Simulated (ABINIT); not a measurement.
# SiC (F-43m): G0W0 with ABINIT, start to end, part 2 of 3

How does a plane-wave GW calculation on SiC (F-43m) run from the first input to the gap?

ABINIT 10.8.3; LDA and many-body steps on it, plane waves. Known limits of the many-body steps: not at the basis limit.

So far. Step 2 (Ground state): The gap is indirect, with the least direct gap 3.20 eV higher.

## (3) Bands along the symmetry lines

Level of this step: DFT, LDA, plane waves, norm-conserving pseudopotentials (ABINIT).

The cheap functional maps the bands first; the places of the edges decide which points the dearer methods must see.

run.abi reads:

```
acell 3*1.0 Angstrom
rprim 
  -0.000000000000 2.179000000000 2.179000000000
  2.179000000000 -0.000000000000 2.179000000000
  2.179000000000 2.179000000000 -0.000000000000
ntypat 2
znucl 14 6
natom 2
typat 1 2
xred 
  0.000000000000 0.000000000000 0.000000000000
  0.250000000000 0.250000000000 0.250000000000
pp_dirpath "pseudos"
pseudos "Si.upf, C.upf"
ecut 37
iscf -2
irdden 1
kptopt 0
nkpt 50
kpt 
  0.00000000 0.00000000 0.00000000
  -0.06250000 -0.06250000 0.00000000
  -0.12500000 -0.12500000 0.00000000
  -0.18750000 -0.18750000 0.00000000
  -0.25000000 -0.25000000 0.00000000
  -0.31250000 -0.31250000 0.00000000
  -0.37500000 -0.37500000 0.00000000
  -0.43750000 -0.43750000 0.00000000
  -0.50000000 -0.50000000 0.00000000
  -0.48437500 -0.48437500 0.03125000
  -0.46875000 -0.46875000 0.06250000
  -0.45312500 -0.45312500 0.09375000
  -0.43750000 -0.43750000 0.12500000
  -0.42187500 -0.42187500 0.15625000
  -0.40625000 -0.40625000 0.18750000
  -0.39062500 -0.39062500 0.21875000
  -0.37500000 -0.37500000 0.25000000
  -0.37500000 0.00000000 0.37500000
  -0.32812500 0.00000000 0.32812500
  -0.28125000 0.00000000 0.28125000
  -0.23437500 0.00000000 0.23437500
  -0.18750000 0.00000000 0.18750000
  -0.14062500 0.00000000 0.14062500
  -0.09375000 0.00000000 0.09375000
  -0.04687500 0.00000000 0.04687500
  0.00000000 0.00000000 0.00000000
  0.00000000 0.00000000 0.06250000
  0.00000000 0.00000000 0.12500000
  0.00000000 0.00000000 0.18750000
  0.00000000 0.00000000 0.25000000
  0.00000000 0.00000000 0.31250000
  0.00000000 0.00000000 0.37500000
  0.00000000 0.00000000 0.43750000
  0.00000000 0.00000000 0.50000000
  -0.06250000 -0.03125000 0.46875000
  -0.12500000 -0.06250000 0.43750000
  -0.18750000 -0.09375000 0.40625000
  -0.25000000 -0.12500000 0.37500000
  -0.31250000 -0.15625000 0.34375000
  -0.37500000 -0.18750000 0.31250000
  -0.43750000 -0.21875000 0.28125000
  -0.50000000 -0.25000000 0.25000000
  -0.50000000 -0.28125000 0.21875000
  -0.50000000 -0.31250000 0.18750000
  -0.50000000 -0.34375000 0.15625000
  -0.50000000 -0.37500000 0.12500000
  -0.50000000 -0.40625000 0.09375000
  -0.50000000 -0.43750000 0.06250000
  -0.50000000 -0.46875000 0.03125000
  -0.50000000 -0.50000000 0.00000000
istwfk *1
nband 14
nbdbuf 5
tolwfr 1e-07
nstep 50
prtwf 0
prtvol 0
indata_prefix "in"
outdata_prefix "out"
tmpdata_prefix "tmp"
```

Started as:

```
$ OMP_NUM_THREADS=1 mpirun -n 4 abinit run.abi > log
```

Numbers of over 12 decimals in the logs are rounded to 6 here.

The log of the run:

```text
.Version 10.8.3 of ABINIT. v10.8.2 released Aug 2026.

 Symmetries : space group F-4 3 m (#216); Bravais cF (face-center cubic)
[... echo of the input left out ...]
== DATASET  1 ==================================================================
-   mpi_nproc: 4, omp_nthreads: 1 (-1 if OMP is not activated)

--- !DatasetInfo
iteration_state: {dtset: 1, }
dimensions: {natom: 2, nkpt: 50, mband: 14, nsppol: 1, nspinor: 1, nspden: 1, mpw: 1524, }
cutoff_energies: {ecut:  37.0, pawecutdg:  -1.0, }
electrons: {nelect:   8.00000000E+00, charge:   0.00000000E+00, occopt:   1.00000000E+00, tsmear:   1.00000000E-02, }

 Real(R)+Recip(G) space primitive vectors, cartesian coordinates (Bohr,Bohr^-1):
 R(1)=  0.0000000  4.1177132  4.1177132  G(1)= -0.1214266  0.1214266  0.1214266
 R(2)=  4.1177132  0.0000000  4.1177132  G(2)=  0.1214266 -0.1214266  0.1214266
 R(3)=  4.1177132  4.1177132  0.0000000  G(3)=  0.1214266  0.1214266 -0.1214266
 Unit cell volume ucvol=  1.3963629E+02 bohr^3
 Angles (23,13,12)=  6.00000000E+01  6.00000000E+01  6.00000000E+01 degrees

 getcut: wavevector=  0.0000  0.0000  0.0000  ngfft=  32  32  32
         ecut(hartree)=     37.000   => boxcut(ratio)=   2.00684

--- Pseudopotential description ------------------------------------------------
- Si Generated using ONCVPSP code by D. R. Hamann
- 14.00000   4.00000  180309                  znucl, zion, pspdat
12 -1012 2 -1 1510                            pspcod,pspxc,lmax,lloc,mmax
     nproj     2     2     2
  pspatm : epsatm=    6.67003958
         --- l  ekb(1:nproj) -->
             0    5.565958    0.856966
             1    2.726111    0.629828
             2   -2.124804   -0.444604
 pspatm: atomic psp has been read  and splines computed

- C Generated using ONCVPSP code by D. R. Hamann
-  6.00000   4.00000  180309                  znucl, zion, pspdat
12 -1012 1 -1 1234                            pspcod,pspxc,lmax,lloc,mmax
     nproj     2     2     0
  pspatm : epsatm=    4.35103003
         --- l  ekb(1:nproj) -->
[...]
pspatm: atomic psp has been read  and splines computed

--------------------------------------------------------------------------------

================================================================================
 prteigrs : about to open file out_EIG
 Non-SCF case, kpt    1 (  0.00000  0.00000  0.00000), residuals and eigenvalues=
  1.93E-08  3.84E-08  9.35E-08  9.70E-08  6.80E-08  8.15E-08  2.37E-08  3.50E-08
  7.40E-08  7.39E-08  5.46E-08  9.36E-08  5.51E-08  1.32E-07
 -3.0203E-01  2.6116E-01  2.6116E-01  2.6116E-01  4.9215E-01  5.2586E-01
  5.2586E-01  5.2586E-01  7.9394E-01  7.9394E-01  8.5407E-01  8.9159E-01
  8.9159E-01  8.9159E-01
 Non-SCF case, kpt    2 ( -0.06250 -0.06250  0.00000), residuals and eigenvalues=
  7.60E-09  3.40E-08  3.88E-08  3.96E-08  2.56E-08  1.05E-08  6.87E-08  9.18E-08
[...]
8.9912E-01  9.3068E-01
 Non-SCF case, kpt    3 ( -0.12500 -0.12500  0.00000), residuals and eigenvalues=
  5.01E-08  9.30E-08  4.82E-08  2.33E-08  3.38E-08  5.30E-08  4.80E-08  3.60E-08
[...]
9.2167E-01  9.7672E-01
[...]
Non-SCF case, kpt   49 ( -0.50000 -0.46875  0.03125), residuals and eigenvalues=
[...]
1.0998E+00  1.1883E+00
 Non-SCF case, kpt   50 ( -0.50000 -0.50000  0.00000), residuals and eigenvalues=
[...]
1.0881E+00  1.1833E+00

--- !ResultsGS
iteration_state: {dtset: 1, }
comment   : Summary of ground state results
lattice_vectors:
- [ -0.0000000,   4.1177132,   4.1177132, ]
- [  4.1177132,  -0.0000000,   4.1177132, ]
- [  4.1177132,   4.1177132,  -0.0000000, ]
lattice_lengths: [   5.82333,    5.82333,    5.82333, ]
lattice_angles: [ 60.000,  60.000,  60.000, ] # degrees, (23, 13, 12)
lattice_volume:   1.3963629E+02
convergence: {deltae:  0.000E+00, res2:  0.000E+00, residm:  9.998E-08, diffor:  0.000E+00, }
etotal    :  -1.03163765E+01
entropy   :   0.00000000E+00
fermie    :   2.61161438E-01
cartesian_stress_tensor: null
pressure_GPa: null
xred      :
- [  0.0000E+00,   0.0000E+00,   0.0000E+00, Si]
- [  2.5000E-01,   2.5000E-01,   2.5000E-01,  C]
cartesian_forces: null
force_length_stats: {min: null, max: null, mean: null, }

 Integrated electronic density in atomic spheres:
 ------------------------------------------------
 Atom  Sphere_radius  Integrated_density
[...]
================================================================================

 ----iterations are completed or convergence reached----

 Mean square residual over all n,k,spin=   42.783E-09; max=  99.981E-09
 reduced coordinates (array xred) for    2 atoms
       0.000000000000      0.000000000000      0.000000000000
       0.250000000000      0.250000000000      0.250000000000

 cartesian coordinates (angstrom) at end:
    1      0.000000     0.000000     0.000000
    2      1.089500     1.089500     1.089500
 length scales=  1.889726125908  1.889726125908  1.889726125908 bohr
              =  1.000000000000  1.000000000000  1.000000000000 angstroms
 prteigrs : about to open file out_EIG
 Eigenvalues (hartree) for nkpt=  50  k points:
 kpt#   1, nband= 14, wtk=  1.00000, kpt=  0.0000  0.0000  0.0000 (reduced coord)
[...]
kpt#   2, nband= 14, wtk=  1.00000, kpt= -0.0625 -0.0625  0.0000 (reduced coord)
[...]
kpt#   3, nband= 14, wtk=  1.00000, kpt= -0.1250 -0.1250  0.0000 (reduced coord)
[...]
kpt#  49, nband= 14, wtk=  1.00000, kpt= -0.5000 -0.4687  0.0313 (reduced coord)
  -0.11426   -0.02566    0.14067    0.14099    0.31483    0.41996    0.76326    0.76909
   0.79276    0.98112    1.06342    1.08585    1.09977    1.18829
 kpt#  50, nband= 14, wtk=  1.00000, kpt= -0.5000 -0.5000  0.0000 (reduced coord)
  -0.11457   -0.02641    0.14361    0.14361    0.30993    0.41552    0.76885    0.76885
   0.79575    0.99229    1.07347    1.07347    1.08815    1.18327

== END DATASET(S) ==============================================================
================================================================================

 -outvars: echo values of variables after computation  --------
            nband          14
             nkpt          50
          spgroup         216
 [... the other variables as echoed above ...]

 Calculation completed.
```

The job ended after 3.1 s (4 MPI ranks of Arm Neoverse V2, shared host; peak memory 0.24 GiB).

Numbers from this step:

```
gap                        : 1.327 eV
k of the valence top       : 0, 0, 0
k of the conduction bottom : -0.5, -0.5, 0
least direct gap           : 4.526 eV
```

The gap is 1.327 eV, as in the run before at this level.

Electronic bands along the path, in eV, zero at the top of the highest filled band; v1 is the highest filled band, c1 the lowest empty one:

| point | v4 | v3 | v2 | v1 | c1 | c2 | c3 | c4 |
| --- | --- | --- | --- | --- | --- | --- | --- | --- |
| Γ | -15.33 | 0.00 | 0.00 | 0.00 | 6.29 | 7.20 | 7.20 | 7.20 |
| halfway | -13.72 | -3.30 | -1.94 | -1.94 | 3.98 | 6.26 | 10.45 | 10.45 |
| X | -10.22 | -7.83 | -3.20 | -3.20 | 1.33 | 4.20 | 13.81 | 13.81 |
| halfway | -10.17 | -7.67 | -4.25 | -3.05 | 2.06 | 5.19 | 13.16 | 13.38 |
| U | -10.22 | -7.29 | -5.57 | -2.61 | 3.05 | 7.66 | 11.71 | 12.30 |
| jump to K | -10.22 | -7.29 | -5.57 | -2.61 | 3.05 | 7.66 | 11.71 | 12.30 |
| halfway | -13.54 | -4.44 | -2.95 | -0.54 | 6.68 | 7.79 | 8.15 | 8.94 |
| Γ | -15.33 | 0.00 | 0.00 | 0.00 | 6.29 | 7.20 | 7.20 | 7.20 |
| halfway | -14.12 | -4.28 | -0.61 | -0.61 | 5.94 | 7.81 | 7.81 | 9.26 |
| L | -11.71 | -8.56 | -1.06 | -1.06 | 5.39 | 7.15 | 7.15 | 9.93 |
| halfway | -11.05 | -7.85 | -3.72 | -2.27 | 5.18 | 7.21 | 10.04 | 10.87 |
| W | -9.98 | -7.04 | -5.02 | -4.71 | 5.15 | 9.33 | 9.37 | 9.64 |
| halfway | -10.11 | -7.52 | -4.09 | -4.06 | 3.02 | 5.89 | 11.82 | 13.13 |
| X | -10.22 | -7.83 | -3.20 | -3.20 | 1.33 | 4.20 | 13.81 | 13.81 |

The electronic bands as a text plot (rows in eV, shown from -8.0 to 7.3 only):

```
    7.0 |+++++           +       ++++++++       ++++ ++
    6.4 |++++ ++                +    +++++++        +
    5.7 |               +     ++            +++++ ++++       +
    5.1 |    +  ++     +    ++                   +    ++++++  +
    4.5 |         +++++                                     +  ++
    3.8 |     ++           +
    3.2 |       ++        +                                  +
    2.5 |               ++                                    +
    1.9 |         +    +                                       +
    1.3 |          ++++                                         +
    0.6 |
    0.0 |**                      **********
   -0.7 |  **                   *  ***  *  *****
   -1.3 |  ***              ****         **     *****
   -1.9 |    ***           *     ****               **
   -2.6 |       ***      **                *         **
   -3.2 |     **   ******       ***                    *       **
   -3.8 |                     **                      * *    **
   -4.5 |       **     **       *           *          * ****
   -5.1 |                *  **                          ****
   -5.8 |         *       **  **             **
   -6.4 |                   **
   -7.0 |          **     **                   *        *****
   -7.7 |            *****                            **     ****
         Γ           X  U|K            Γ         L        W     X
```

## (4) Empty states on the mesh, 6×6×6 mesh, 89 bands

The sums over transitions need many empty states on a uniform mesh; this step solves for them.

run.abi reads:

```
acell 3*1.0 Angstrom
rprim 
  -0.000000000000 2.179000000000 2.179000000000
  2.179000000000 -0.000000000000 2.179000000000
  2.179000000000 2.179000000000 -0.000000000000
ntypat 2
znucl 14 6
natom 2
typat 1 2
xred 
  0.000000000000 0.000000000000 0.000000000000
  0.250000000000 0.250000000000 0.250000000000
pp_dirpath "pseudos"
pseudos "Si.upf, C.upf"
ecut 37
ngkpt 6 6 6
nshiftk 1
shiftk 0 0 0
kptopt 1
chksymbreak 0
irdden 1
istwfk *1
nband 89
prtvol 0
optdriver 6
gwr_task "HDIAGO"
paral_kgb 0
occopt 1
indata_prefix "in"
outdata_prefix "out"
tmpdata_prefix "tmp"
```

The log of the run:

```text
[banner, memory and clock lines left out]
.Version 10.8.3 of ABINIT. v10.8.2 released Aug 2026.

 Symmetries : space group F-4 3 m (#216); Bravais cF (face-center cubic)
[... echo of the input left out ...]
== DATASET  1 ==================================================================
-   mpi_nproc: 4, omp_nthreads: 1 (-1 if OMP is not activated)

--- !DatasetInfo
iteration_state: {dtset: 1, }
dimensions: {natom: 2, nkpt: 16, mband: 89, nsppol: 1, nspinor: 1, nspden: 1, mpw: 1524, }
cutoff_energies: {ecut:  37.0, pawecutdg:  -1.0, }
electrons: {nelect:   8.00000000E+00, charge:   0.00000000E+00, occopt:   1.00000000E+00, tsmear:   1.00000000E-02, }

.Using double precision arithmetic; gwpc =  8

- Reading GS density from: in_DEN

--- Pseudopotential description ------------------------------------------------
- Si Generated using ONCVPSP code by D. R. Hamann
- 14.00000   4.00000  180309                  znucl, zion, pspdat
12 -1012 2 -1 1510                            pspcod,pspxc,lmax,lloc,mmax
     nproj     2     2     2
  pspatm : epsatm=    6.67003958
         --- l  ekb(1:nproj) -->
             0    5.565958    0.856966
             1    2.726111    0.629828
             2   -2.124804   -0.444604
 pspatm: atomic psp has been read  and splines computed

- C Generated using ONCVPSP code by D. R. Hamann
-  6.00000   4.00000  180309                  znucl, zion, pspdat
12 -1012 1 -1 1234                            pspcod,pspxc,lmax,lloc,mmax
     nproj     2     2     0
  pspatm : epsatm=    4.35103003
         --- l  ekb(1:nproj) -->
             0    6.431505    0.400560
             1   -4.185684   -0.892924
 pspatm: atomic psp has been read  and splines computed

   8.81685569E+01                                ecore*ucvol(ha*bohr**3)

 Total charge density [el/Bohr^3]
)     Maximum=    2.7934E-01  at reduced coord.    0.2188    0.2188    0.3750
)     Minimum=    1.1241E-03  at reduced coord.    0.0000    0.0000    0.0000
   Integrated=    8.0000E+00

 === KS gaps after direct diagonalization ===
 Indirect band gap semiconductor
 Fundamental gap:     1.327 (eV)
   VBM:     7.107 (eV) at k: [ 0.0000E+00,  0.0000E+00,  0.0000E+00]
   CBM:     8.434 (eV) at k: [ 5.0000E-01,  5.0000E-01,  0.0000E+00]
 Direct gap:         4.526 (eV) at k: [ 5.0000E-01,  5.0000E-01,  0.0000E+00]

== END DATASET(S) ==============================================================

 -outvars: echo values of variables after computation  --------
           etotal      0.0000000000E+00
            nband          89
             nkpt          16
          spgroup         216
 [... the other variables as echoed above ...]

 Calculation completed.
```

Wall time 11 s (4 MPI ranks); peak memory 0.75 GiB.

Numbers from this step:

```yaml
gap: 1.327 eV
k_of_the_valence_top: 0, 0, 0
k_of_the_conduction_bottom: 0.5, 0.5, 0
least_direct_gap: 4.526 eV
k_points_computed: 16
lowest_point_of_the_top_converged_band_above_the_valence_top: 121.6825 eV
```

On this mesh the gap is 1.327 eV.

## (5) Screening, 6×6×6 mesh, 81 bands, screening to 264 eV

The RPA dielectric matrix is built and inverted for each q.

This step: RPA screening on LDA, plane waves, norm-conserving pseudopotentials.

run.abi, as its differences from that of step 4:

```diff
@@ -20,10 +20,11 @@
 chksymbreak 0
-irdden 1
 istwfk *1
-nband 89
-prtvol 0
-optdriver 6
-gwr_task "HDIAGO"
-paral_kgb 0
 occopt 1
+irdwfk 1
+optdriver 3
+nband 81
+ecuteps 9.7
+inclvkb 2
+awtr 1
+symchi 1
 indata_prefix "in"
```

The log of the run:

```text
.Version 10.8.3 of ABINIT. v10.8.2 released Aug 2026.

 Symmetries : space group F-4 3 m (#216); Bravais cF (face-center cubic)
[... echo of the input left out ...]
== DATASET  1 ==================================================================
-   mpi_nproc: 4, omp_nthreads: 1 (-1 if OMP is not activated)

--- !DatasetInfo
iteration_state: {dtset: 1, }
dimensions: {natom: 2, nkpt: 16, mband: 81, nsppol: 1, nspinor: 1, nspden: 1, mpw: 1524, }
cutoff_energies: {ecut:  37.0, pawecutdg:  -1.0, }
electrons: {nelect:   8.00000000E+00, charge:   0.00000000E+00, occopt:   1.00000000E+00, tsmear:   1.00000000E-02, }

 SCREENING: Calculation of the susceptibility and dielectric matrices

 Based on a program developped by R.W. Godby, V. Olevano, G. Onida, and L. Reining.
 Incorporated in ABINIT by V. Olevano, G.-M. Rignanese, and M. Torrent.
.Using double precision arithmetic ; gwpc =  8

[... cell and pseudopotentials left out ...]
--------------------------------------------------------------------------------

 ==== K-mesh for the wavefunctions ====
 Number of points in the irreducible wedge :    16
[... list of points left out ...]
 Together with 24 symmetry operations and time-reversal symmetry
 yields   216 points in the full Brillouin Zone.

 ==== Q-mesh for the screening function ====
 Number of points in the irreducible wedge :    16
[... list of points left out ...]
 Together with 24 symmetry operations and time-reversal symmetry
 yields   216 points in the full Brillouin Zone.

 setmesh: FFT mesh size selected  =    24x   24x   24
          total number of points  =        13824

 vcoul_init : cutoff-mode = AUXILIARY_FUNCTION
 q-points for optical limit:   1
     1)      0.000010    0.000020    0.000030

- screening: taking advantage of time-reversal symmetry
- Maximum band index for partially occupied states nbvw = 4
- Remaining bands to be divided among processors   nbcw = 77
- Number of bands treated by each node ~19

 Number of electrons calculated from density =    8.0000; Expected =    8.0000
 average of density, n =  0.057292
 r_s =    1.6092
 omega_plasma =   23.0888 [eV]

 calculating chi0 at frequencies [eV] :
  1    0.000000E+00    0.000000E+00
  2    0.000000E+00    2.308880E+01

--------------------------------------------------------------------------------
  q-point number  1        q = ( 0.000000, 0.000000, 0.000000) [r.l.u.]
--------------------------------------------------------------------------------
[... chi0 elements left out ...]
 For q-point:  0.000010 0.000020 0.000030
  dielectric constant =   7.1923
  dielectric constant without local fields =   7.8567

  Average fulfillment of the sum rule on Im[epsilon] for q-point    1 :     88.28  [%]
[... wings left out ...]
  q-point number  2        q = ( 0.166667, 0.000000, 0.000000) [r.l.u.]
--------------------------------------------------------------------------------
[... chi0 elements left out ...]
  Average fulfillment of the sum rule on Im[epsilon] for q-point    2 :     94.76  [%]

 [... 14 further q-points ...]
```

Elapsed: 27 s, on 4 MPI ranks; peak memory 0.67 GiB.

Numbers from this step:

```yaml
eps_infinity_with_local_fields_on_this_mesh_along_the_program_s_q_direction: 7.192
the_same_without_local_fields: 7.857
plasma_frequency: 23.09 eV
plane_waves_in_the_screening_matrix: 181
```

Local fields lower ε∞ by 8 %.

[end of part 2 of 3]

[Paths, hosts, dates, memory and timing lines, banners, echoed tables and standing remarks are left out of the program output.]

[Logs are printed without paths, hosts, clocks, repeated set-up lines and the standing remarks that a program may print on its own settings, such as how far it seeks lower states.]

[Runs of the session that timed out or met a known fault of the program may be left out.]

[Hosts, paths, dates, database ids (printed as entryN), source tags and the programs' standing remarks are cut or masked in the printed files.]

[G0W0 gaps are taken among the corrected bands and points alone; a level outside them can change the order at an edge.]

[Where the unnamed code stands beside ABINIT at settings called matched, ABINIT's density can come from a denser mesh and the files from another edition; pairs whose starting gaps differed by over 0.03 eV were left out, so agreement reads better than it is.]
